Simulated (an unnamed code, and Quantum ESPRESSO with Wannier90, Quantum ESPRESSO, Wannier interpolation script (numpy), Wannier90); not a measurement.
# Do two codes agree on the Hall response of ZrH?

The same cell of ZrH goes through two programs. Which numbers are robust?

Program: unnamed code, and Quantum ESPRESSO with Wannier90. Level of theory: PBE, plane waves, spinors with spin–orbit coupling; Wannier interpolation. Results are calculated unless marked as measured.

**1. Starting point**

The structure is tetragonal, space group I-4m2 (No. 119). Conventional cell: a = 3.288 Å, b = 3.288 Å, c = 5.009 Å, α = 90.00°, β = 90.00°, γ = 90.00°. Zr has 4 H at 2.07 Å nearest. Nearest to H lie 4 Zr at 2.07 Å. Farther neighbours are not listed.

The cell is taken from the Materials Project. The cell comes from a database of computed structures and need not be a phase that has been made.

**2. SCF on spinors, the unnamed code**

Without spin–orbit coupling the spin Hall conductivity of a non-magnetic crystal vanishes, so the run uses two-component states. It also sets the energy scale for the windows of the Wannier step. A path through the zone is solved too, as a test for the model.

Contents of input.yaml:

```yaml
crystal:
  lattice:
    - [-1.643908, 1.643908, 2.504399]
    - [1.643908, -1.643908, 2.504399]
    - [1.643908, 1.643908, -2.504399]
  atoms:
    - { symbol: Zr, position: [0.0, 0.0, 0.0] }
    - { symbol: H, position: [0.75, 0.25, 0.5] }
kpoints:
  mp_grid: { grid: [9, 9, 9] }
  band_path:
    path:
      - [0.0, 0.0, 0.0]
      - [0.0, 0.0, 0.5]
      - [0.25, 0.25, 0.25]
      - [0.0, 0.5, 0.0]
      - [0.0, 0.0, 0.0]
      - [0.5, 0.5, -0.5]
    npoints: 15
scf:
  occupations: { method: fermi_dirac, width: 0.05 }
  n_extra_bands: 17
  max_iter: 120
  lower_state_search: "off"
hamiltonian:
  xc: pbe
  pseudopotentials: { kind: paw_fr, paw: { folder: soft_1 } }
magnetization:
  noncollinear: true
  spin_orbit: true
output:
  write_bands: true
  eigenvalues: true
checkpoint:
  write: ck
```

The run is started by

```sh
> dft run input.yaml --threads 4 --pin off --max-ram 9216MiB --backend cpu --events-out ev --progress --plain --runs-dir out
```

Numbers of over 12 decimals in the logs are rounded to 6 here.

The program printed:

```text
scf.n_extra_bands = 17 over 13 filled bands (N_el = 13.0): the run solves 30 bands
Engine: dft, aarch64-unknown-linux-gnu
Pseudopotentials: kind: paw_fr
Pseudopotential: Zr, paw, valence charge 12, recommended cutoff 420 eV (normal), soft_1/Zr.paw
Pseudopotential: H, paw, valence charge 1, recommended cutoff 420 eV (normal), soft_1/H.paw
Functional definition: PBE
  parameter kappa = 0.804
[...]
k-point 0: bands = [... 9 lower, 4.2055, 12.2140, 12.2140, 12.8288, 12.8288, 12.8825, 12.8825, 14.3415, ... 13 higher]
  k-point 1: bands = [... 9 lower, 4.5714, 11.8263, 11.8305, 12.5222, 12.5237, 13.0466, 13.0495, 14.3918, ... 13 higher]
  k-point 2: bands = [... 9 lower, 5.4637, 10.5528, 10.5539, 13.3380, 13.3419, 13.4528, 13.4653, 13.6568, ... 13 higher]
  k-point 74: bands = [... 9 lower, 6.7424, 9.5625, 9.5633, 11.9132, 11.9348, 15.9993, 16.0162, 16.5015, ... 13 higher]
[key lines of the parts left out:]
SCF converged after 7 iterations
Magnetization: |M| = 0.0000 μB,  M = (+0.0000, +0.0000, +0.0000) μB
Free energy (F): -4201.260537 eV
Fermi energy:    12.040394 eV
```

Wall time 4 s (4 threads of Arm Neoverse V2, shared host); peak memory 0.43 GiB.

Numbers from this step:

```yaml
fermi_energy: 12.04 eV
```

The run, held to time reversal, converged; its Fermi energy lies at 12.04 eV on this program's zero.

**3. The Wannier set**

The dense sums are done on a tight-binding model made from this coarse mesh. The frozen window covers the Fermi energy, where the model has to be best; the outer window reaches high to give the trial orbitals states to project on.

Trial orbitals: Zr 5s, Zr 5p, Zr 4d and H 1s (20 spinor functions). The windows are counted from the Fermi energy of the run before: outer to 43.8 eV above it, frozen to 3.0 eV.

input.yaml, the sections that differ from step 2:

```yaml
kpoints:
  mp_grid: { grid: [9, 9, 9] }
checkpoint:
  read: ck
output:
  wannier:
    kmesh: [6, 6, 6]
    projections:
      - { species: Zr, l: s, shell: 5 }
      - { species: Zr, l: p, shell: 5 }
      - { species: Zr, l: d, shell: 4 }
      - { species: H, l: s, shell: 1 }
    seedname: w
    disentanglement: { window: [4.06, 55.84], frozen_window: [4.06, 15.04] }
# crystal, scf, hamiltonian, magnetization: as in step 2
```

The program printed:

```text
Zr: the file doesn't list 5p, so it is added from the neutral free atom; the dataset's partial waves leave at most 6.4e-4 of an orbital's norm unspanned inside its sphere
[...]
Crystal: 2 atoms, lattice volume = 27.072 Å³
Basis set: ecut = 420 eV, 549 PW (Γ)
Bands: 30, of which v1, the nominal top of the filled ones, is band 13 counted from 1 (12 counted from 0)
[...]
k-point 0: bands = [... 9 lower, 4.2056, 12.2140, 12.2140, 12.8288, 12.8288, 12.8825, 12.8825, 14.3415, ... 13 higher]
  k-point 1: bands = [... 9 lower, 4.5714, 11.8263, 11.8305, 12.5222, 12.5237, 13.0466, 13.0495, 14.3918, ... 13 higher]
  k-point 2: bands = [... 9 lower, 5.4637, 10.5528, 10.5539, 13.3380, 13.3419, 13.4527, 13.4652, 13.6568, ... 13 higher]
  k-point 74: bands = [... 9 lower, 6.7424, 9.5625, 9.5633, 11.9132, 11.9348, 15.9993, 16.0162, 16.5015, ... 13 higher]
[key lines of the parts left out:]
SCF converged after 2 iterations
Magnetization: |M| = 0.0000 μB,  M = (+0.0000, +0.0000, +0.0000) μB
Free energy (F): -4201.260537 eV
Fermi energy:    12.040390 eV
```

Wall time 14 s (4 threads); peak memory 0.78 GiB; 42 s of CPU time.

The run warns that some states missed the solver's threshold; the test on the path below shows whether that reached the model.

The run wrote the overlaps, projections and energies for the next step.

**4. Sums over the zone**

Now the model is summed over the zone. Several meshes show the convergence; the finer ones use the symmetry of the state to skip equivalent points.

A script picks the subspace from the projections, lowers the spread by a short descent, and takes spin and orbital operators from the orthonormalised projections. Pairs of states closer than 0.02 eV are damped in the spin and orbital sums (the key broadening serves the optics alone). Meshes are rounded to multiples of the Wannier mesh, and the results are averaged over the point group, which imposes its zeros and equalities. The tops of the windows are set anew from the energies on the Wannier mesh. The key l_leaves_out drops the listed p shells from the orbital operator. 

Contents of berry.in:

```
seed = w
model = projections
fermi_energy = 12.04039
temperature = 300
threads = 4
electrons = 5
meshes = 36 36 36  78 78 78  120 120 120
reduce_mesh = true
outer_window = 4.06 55.20
frozen_window = 4.06 15.04
subspace_iterations = 15
spread_steps = 150
start = atomic
l_leaves_out = 2  # p shells of the metals
broadening = 0.2
plane = -0.5 -0.5 -0.0  1 0 0  0 1 0
plane_points = 61
node_window = 0.2
node_mesh = 14
bands_file = bands.tsv
path = 0 0 0  -0 0 0.5  0.25 0.25 0.25  0 0.5 -0  0 0 0  0.5 0.5 -0.5
check_window = 1.5
```

The run is started by

```sh
> python berry.py berry.in
```

The program printed:

```text
Wannier interpolation of Berry-phase quantities

 bands 66, functions 20, k-points 216 (6 6 6), neighbours 10
 states in the outer window: 50 to 57; frozen: 6 to 12
 subspace: Omega_I = 19.5980 A^2 after 15 iterations; least singular value of the projections 8.19e-02; spread descent 150 steps; share on the trial orbitals 0.9838
 total spread 24.3239 A^2
   n      centre (A)                     spread (A^2)
   1    0.5222    0.6571   -0.1497     1.2970
   2   -0.0005    0.0075   -0.0025     1.2942
   3    0.4811   -0.0330    0.4203     1.3494
   4   -0.6153   -0.6383   -0.0166     1.2897
   5   -0.2632    0.0567    0.7818     1.3076
   6   -0.0737    0.0268    0.8844     1.2992
[...]
sums are averaged over 16 operations of the point group (8 with time reversal)
 Fermi level of the model for 5 electrons at 300 K: 12.0198 eV (-21 meV from the typed one)

 bands on the path within 1.5 eV of the Fermi level: miss against the run's own, r.m.s. 9.2 meV, largest 62 meV (608 levels)
 model ready after 24 s

 anomalous Hall conductivity at the Fermi level (S/cm)
   mesh            T = 0: yz          zx          xy    |  T: yz          zx          xy       seconds   points summed
   36   36   36          0.0         0.0         0.0  |         0.0         0.0         0.0       7.8     46656
   78   78   78          0.0         0.0         0.0  |         0.0         0.0         0.0       7.2     42336
  120  120  120          0.0         0.0         0.0  |         0.0         0.0         0.0      22.7    138456
 mesh 36 36 36: spin Hall z:xy x:yz y:zx     -68.8    -119.6     -98.3; orbital    2946.3    2106.5    2852.4; Nernst   0.000   0.000   0.000
 mesh 78 78 78: spin Hall z:xy x:yz y:zx     -68.3    -120.3    -105.1; orbital    2946.3    2106.0    2852.1; Nernst   0.000   0.000   0.000
 mesh 120 120 120: spin Hall z:xy x:yz y:zx     -67.2    -120.9    -105.1; orbital    2946.2    2106.0    2852.2; Nernst   0.000   0.000   0.000
 largest part removed by the averaging on the shifted mesh 36 36 36 (noise of model and mesh): ahc 78, shc 6, ohc 6

 at the Fermi level, T = 300 K: states below 5.000, density of states 1.443 /eV a cell
[...]
plasma energies xx yy zz (eV):    4.016    4.016    5.312
[...]
spin Hall conductivity ((hbar/e) S/cm); rows current, columns field
   x         0.0        0.0        0.0
             0.0        0.0     -120.9
             0.0      105.1        0.0
   y         0.0        0.0      120.9
             0.0        0.0        0.0
          -105.1        0.0        0.0
   z         0.0      -67.2        0.0
            67.2        0.0        0.0
             0.0        0.0        0.0
 orbital (atom-centred) Hall conductivity ((hbar/e) S/cm); rows current, columns field
   x         0.0        0.0        0.0
             0.0        0.0     2106.0
             0.0    -2852.2        0.0
   y         0.0        0.0    -2106.0
             0.0        0.0        0.0
          2852.2        0.0        0.0
   z         0.0     2946.2        0.0
         -2946.2        0.0        0.0
             0.0        0.0        0.0
 Berry curvature dipole D_ab:   0.0000  -0.0331   0.0000  -0.0331   0.0000   0.0000   0.0000   0.0000   0.0000

[...]
curvature map on 61 x 61 points: largest |Omega| x y z (A^2)       23.6       16.6        9.4

 touching points of neighbouring bands within 0.2 eV: 10 found (2 s; the search isn't exhaustive)
    k (fractional)              lower band  E-EF (eV)  Chern number
   0.0000   0.0000   0.0000        3       0.194 line or unresolved
   0.0638  -0.0192   0.0212        3       0.190 line or unresolved
  -0.2097   0.3277   0.1734        5      -0.195 line or unresolved
   0.3947  -0.1445  -0.3594        5      -0.025 line or unresolved
   0.2641  -0.2282  -0.1937        5       0.171 line or unresolved
   0.3997   0.4118  -0.4056        5      -0.076 line or unresolved
  -0.3333  -0.3333   0.3333        5      -0.067 line or unresolved
  -0.5000  -0.5000   0.5000        5       0.018 line or unresolved
   0.4761   0.4844  -0.4822        5       0.012 line or unresolved
  -0.3798  -0.4128   0.3956        5      -0.093 line or unresolved

 done after 66 s
```

The job ended after 66 s (4 threads; peak memory 0.73 GiB).

Counting electrons on the dense mesh moves the Fermi energy by -21 meV from the typed one; the mesh and smearing of the self-consistent run and the miss of the model all enter. All sums of the script use the moved value.

The model follows the run's bands within 1.5 eV of the Fermi energy to 9.2 meV r.m.s. and 62 meV at worst, inside the 50 and 400 meV that were set as limits.

On the meshes from coarse to fine the spin Hall component z:xy at 300 K reads -69, -68 and -67 (hbar/e) S/cm. The last step changes it by about 2 %, so at the Fermi energy the sum has settled for this model.

T = 300 K, mesh [120, 120, 120]. Spin Hall conductivity against shift of the Fermi energy, zero at the neutral filling; values in (hbar/e) S/cm:

```tsv
shift of the Fermi energy (eV)	z:xy	x:yz	y:zx
-1.50	58.8	58.6	61.1
-1.40	63.2	69.1	56
-1.30	58.2	72.8	48.4
-1.20	55.2	80.3	48.7
-1.10	46.4	87.5	45.8
-1.00	30.4	92.6	46.4
-0.90	48.3	106	28.8
-0.80	108	106	23
-0.65	-8.8	41.9	37.4
-0.55	-70.8	-38.8	23.5
-0.45	-110	-106	-12.4
-0.35	-125	-124	-65.6
-0.25	-126	-123	-101
-0.15	-109	-117	-116
-0.05	-77.2	-119	-107
0.00	-67.2	-121	-105
0.05	-63.7	-122	-108
0.15	-68.6	-131	-113
0.25	-79.7	-184	-179
0.35	-120	-244	-267
0.45	-245	-284	-309
0.55	-431	-401	-415
0.65	-508	-410	-435
0.80	-585	-427	-456
0.90	-584	-496	-547
1.00	-514	-580	-645
1.10	-462	-430	-482
1.20	-414	-241	-296
1.30	-389	-162	-229
1.40	-241	-106	-179
1.50	-78.9	-96	-159
```

**5. The state with spin–orbit coupling, Quantum ESPRESSO**

The second program starts from the same cell.

Contents of scf.in:

```
&control
  calculation = 'scf', prefix = 'w', outdir = './tmp', pseudo_dir = './pseudo'
/
&system
  ibrav = 0, nat = 2, ntyp = 2
  ecutwfc = 61
  occupations = 'smearing', smearing = 'fd', degauss = 0.003675
  nbnd = 31
  noncolin = .true., lspinorb = .true.
/
&electrons
  conv_thr = 1e-09, mixing_beta = 0.4, mixing_mode = 'plain', electron_maxstep = 100
/
CELL_PARAMETERS angstrom
 -1.64390800 1.64390800 2.50439900
 1.64390800 -1.64390800 2.50439900
 1.64390800 1.64390800 -2.50439900
ATOMIC_SPECIES
 Zr 1.0 Zr.upf
 H 1.0 H.upf
ATOMIC_POSITIONS crystal
 Zr 0.00000000 0.00000000 0.00000000
 H 0.75000000 0.25000000 0.50000000
K_POINTS automatic
 9 9 9 0 0 0
```

The run is started by

```sh
> OMP_NUM_THREADS=1 mpirun -n 4 pw.x -nk 4 -in scf.in > scf.out
```

The program printed:

```text
[excerpt: banner, timings and solver notes left out]
Program PWSCF v.7.5 starts
     bravais-lattice index     =            0
     lattice parameter (alat)  =       6.4575  a.u.
     unit-cell volume          =     182.6901 (a.u.)^3
     number of atoms/cell      =            2
     number of atomic types    =            2
     number of electrons       =        13.00
     number of Kohn-Sham states=           31
[...]
Called by electrons:
     Called by c_bands:
     Called by *egterg:
     Called by h_psi:
     General routines
     Parallel routines
=------------------------------------------------------------------------------=
   JOB DONE.
=------------------------------------------------------------------------------=
=------------------------------------------------------------------------------=
   JOB DONE.
=------------------------------------------------------------------------------=
[key lines of the parts left out:]
!    total energy              =    -102.45675734 Ry
the Fermi energy is    12.1695 ev
convergence has been achieved in   9 iterations
```

Numbers from this step:

- Fermi energy: 12.17 eV

The run, held to time reversal, converged; its Fermi energy lies at 12.17 eV on this program's zero.

**6. States on the Wannier mesh**

This interface needs every point of a uniform mesh, without symmetry, and many empty states for the outer window.

Contents of nscf.in:

```
&control
  calculation = 'nscf', prefix = 'w', outdir = './tmp', pseudo_dir = './pseudo', verbosity = 'low'
/
&system
  ibrav = 0, nat = 2, ntyp = 2
  ecutwfc = 61
  occupations = 'smearing', smearing = 'fd', degauss = 0.003675
  nbnd = 50
  noncolin = .true., lspinorb = .true.
  nosym = .true., noinv = .true.
/
&electrons
  conv_thr = 1e-09, mixing_beta = 0.4, mixing_mode = 'plain', electron_maxstep = 100, diago_full_acc = .true.
/
CELL_PARAMETERS angstrom
 -1.64390800 1.64390800 2.50439900
 1.64390800 -1.64390800 2.50439900
 1.64390800 1.64390800 -2.50439900
ATOMIC_SPECIES
 Zr 1.0 Zr.upf
 H 1.0 H.upf
ATOMIC_POSITIONS crystal
 Zr 0.00000000 0.00000000 0.00000000
 H 0.75000000 0.25000000 0.50000000
K_POINTS crystal
216
 0.0000000000 0.0000000000 0.0000000000 0.00462963
 0.0000000000 0.0000000000 0.1666666667 0.00462963
 0.0000000000 0.0000000000 0.3333333333 0.00462963
 ... (the rest of the uniform mesh)
```

The run is started by

```sh
> OMP_NUM_THREADS=1 mpirun -n 4 pw.x -nk 4 -in nscf.in > nscf.out
```

The program printed:

```text
[excerpt: banner, timings and solver notes left out]
[banner, memory and clock lines left out]
     bravais-lattice index     =            0
     lattice parameter (alat)  =       6.4575  a.u.
     unit-cell volume          =     182.6901 (a.u.)^3
     number of atoms/cell      =            2
     number of atomic types    =            2
     number of electrons       =        13.00
     number of Kohn-Sham states=           50
     kinetic-energy cutoff     =      61.0000  Ry
     charge density cutoff     =     244.0000  Ry
[...]
Dense  grid:    11675 G-vectors     FFT dimensions: (  36,  36,  36)
     The potential is recalculated from file :
     ./tmp/w.save/charge-density
     Starting wfcs are   22 randomized atomic wfcs +   28 random wfcs
     Band Structure Calculation
     End of band structure calculation
     Number of k-points >= 100: set verbosity='high' to print the bands.
     the Fermi energy is    12.1566 ev
     (compare with:    12.1695 eV, computed in scf)
     XML data file, pseudopotentials, collected wavefunctions
```

**7. Overlaps, projections and spin matrices**

Overlaps between neighbouring points give spreads and the position operator; the spin matrices serve the spin current.

Contents of pw2wan.in:

```
&inputpp
  outdir = './tmp', prefix = 'w', seedname = 'w'
  write_mmn = .true., write_amn = .true., write_spn = .true., spn_formatted = .true.
/
```

The run is started by

```sh
> OMP_NUM_THREADS=1 mpirun -n 4 pw2wannier90.x -in pw2wan.in > pw2wannier90.out
```

The program printed:

```text
[excerpt: banner, timings and solver notes left out]
[banner, memory and clock lines left out]
     Reading nscf_save data
     ./tmp/w.save/
     IMPORTANT: XC functional enforced from input :
     Exchange-correlation= PBE
                           (   1   4   3   4   0   0   0)
     Any further DFT definition will be discarded
     Please, verify this is what you really want
     Reading collected, re-writing distributed wavefunctions
      Spin CASE ( non-collinear )
  Wannier mode is: standalone
  -----------------
  *** Reading nnkp
  -----------------
[...]
0.000000    0.000000    0.000000  1  1  1    1.000000
[... cut ...]
  *** Compute  A projections
  Number of local k points =      216
  AMN calculated
  ---------------
  *** Compute  M
  ---------------
  Number of local k points =      216
  MMN calculated
  ------------------
  *** Compute  Spin
  ------------------
  Number of local k points =      216
  SPIN calculated
  *** Orbital terms are not computed
  *** SHC terms are not computed
  ----------------
  *** Write bands
  ----------------
  *** Plot info is not printed
  *** Parity info is not printed
  ------------
  *** Stop pp
  ------------
     Internal routines:
     Internal routines:
```

**8. Wannier90**

Wannier90 first disentangles the subspace, then fixes the gauge.

Contents of w.win:

```
num_wann = 20
num_bands = 42
exclude_bands = 1-8
dis_win_max = 43.36
dis_froz_max = 15.17
dis_num_iter = 200
dis_conv_tol = 1e-7
dis_mix_ratio = 0.8
num_iter = 200
conv_tol = 1e-6
conv_window = 4
num_print_cycles = 50
guiding_centres = true
spinors = true
spn_formatted = true
write_u_matrices = true
begin projections
f=0.000000,0.000000,0.000000:s;p;d
f=0.750000,0.250000,0.500000:s
end projections
begin unit_cell_cart
ang
 -1.64390800 1.64390800 2.50439900
 1.64390800 -1.64390800 2.50439900
 1.64390800 1.64390800 -2.50439900
end unit_cell_cart
begin atoms_frac
Zr 0.00000000 0.00000000 0.00000000
H 0.75000000 0.25000000 0.50000000
end atoms_frac
mp_grid = 6 6 6
begin kpoints
 0.0000000000 0.0000000000 0.0000000000
 0.0000000000 0.0000000000 0.1666666667
 0.0000000000 0.0000000000 0.3333333333
 ... (the rest of the uniform mesh)
end kpoints
```

The run is started by

```sh
> OMP_NUM_THREADS=1 mpirun -n 4 wannier90.x w > wannier90.out
```

The program printed:

```text
[excerpt: banners, tables of k-points and intermediate centres left out]
                                    SYSTEM
                                    ------
                              Lattice Vectors (Ang)
                    a_1    -1.643908   1.643908   2.504399
                    a_2     1.643908  -1.643908   2.504399
                    a_3     1.643908   1.643908  -2.504399
                   Unit Cell Volume:      27.07189  (Ang^3)
                        Reciprocal-Space Vectors (Ang^-1)
                    b_1    -0.000000   1.911051   1.254430
[...]
 All done: wannier90 exiting
```

This step gave:

- gauge-invariant spread: 22.22 Å²
- diagonal spread: 0.009567 Å²
- off-diagonal spread: 4.660 Å²
- total spread: 26.89 Å²

Interpolated by postw90 (geninterp) along a path through the zone, the model misses the run's bands near the Fermi energy by 5.5 meV r.m.s. (28 meV at most).

[end of part 1 of 2]

[Logs and program files are shortened in this print: banners, set-up blocks, solver, clock and traceback lines can be left out without a mark of their own.]

[Logs are printed without paths, hosts, clocks, repeated set-up lines and the standing remarks that a program may print on its own settings, such as how far it seeks lower states.]

[Hosts, paths, dates, database ids (printed as entryN), source tags and the programs' standing remarks are cut or masked in the printed files.]

[Where a cell is said to come from a database of computed structures, the database is the Materials Project.]

[Lattice constants of own cells that a recipe calls measured were typed without a cited source.]
